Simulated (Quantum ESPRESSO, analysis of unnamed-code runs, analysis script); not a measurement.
**Sc_Al in AlP (F-43m): levels and formation energies (Quantum ESPRESSO)**

The cell holds 54 atoms: 26 Al, 27 P and 1 Sc. Its edges and angles: a = 11.598 Å, b = 11.598 Å, c = 11.598 Å, α = 60.0°, β = 60.0°, γ = 60.0°. It derives from AlP (space group F-43m). Nearest the centre at fractional (0.333, 0.667, 0.667): Sc35 at 0.06 Å, P36 at 2.46 Å, P34 at 2.51 Å, P30 at 2.51 Å, P18 at 2.53 Å, Al23 at 3.88 Å, Al53 at 3.88 Å, Al31 at 3.88 Å. The cell carries charge +1.

* method: Quantum ESPRESSO plane-wave DFT, PBEsol, GBRV 1.5 PBEsol potentials; relaxation of all atoms of a defect supercell at fixed charge in a uniform background (and 4 further levels or steps)
* program: Quantum ESPRESSO 7.5 and analysis script
* settings of one run: k points one point (1/4, 1/4, 1/4), cutoff 544.228 eV, 116 bands, valence Sc: 11.0, P: 5.0, Al: 3.0 e, potential kinds Sc: us, P: us, Al: us, pp set GBRV 1.5 PBEsol, ecut scale 0.9, cell from relaxed with Quantum ESPRESSO at this level in an earlier run
* cost: 6 runs, 52 min in all on 4 MPI ranks of Arm Neoverse V2, shared host (the runs of this entry)
* notes: The cell carries charge +1 in a uniform background. The program’s warnings: negative rho and the system is metallic, specify occupations. Of the steps between neighbouring charges, (+1/0) (-0.27 eV) and (0/−1) (1.85 eV) lie outside the gap. Where such a step puts a carrier into a host band, it costs more at these k-points than at the band edge (no band-filling term is applied), and its value means little; where the carrier stays bound, the too small gap or a large relaxation puts the step outside. Limits: PBEsol makes the gap too small and tends to spread out bound carriers; force components of up to 0.16 eV/Å remain in a run at the final settings.
* gap of the host: 1.45 eV
* formation energy at charge 0, Fermi level at the valence top, the exchanged atoms from their elements: -0.17 eV

With Quantum ESPRESSO, Sc_Al has no stable level inside the gap between charges −1 and +1 (the lowest state changes at (+1/0) -0.27 and (0/−1) 1.85 eV), in a gap of 1.45 eV. The largest correction, 0.207 eV at charge +1, is 0.186 eV from the point charge and 0.021 eV from the shift.

[Hosts, paths, dates, database ids (printed as entryN), source tags and the programs' standing remarks are cut or masked in the printed files.]
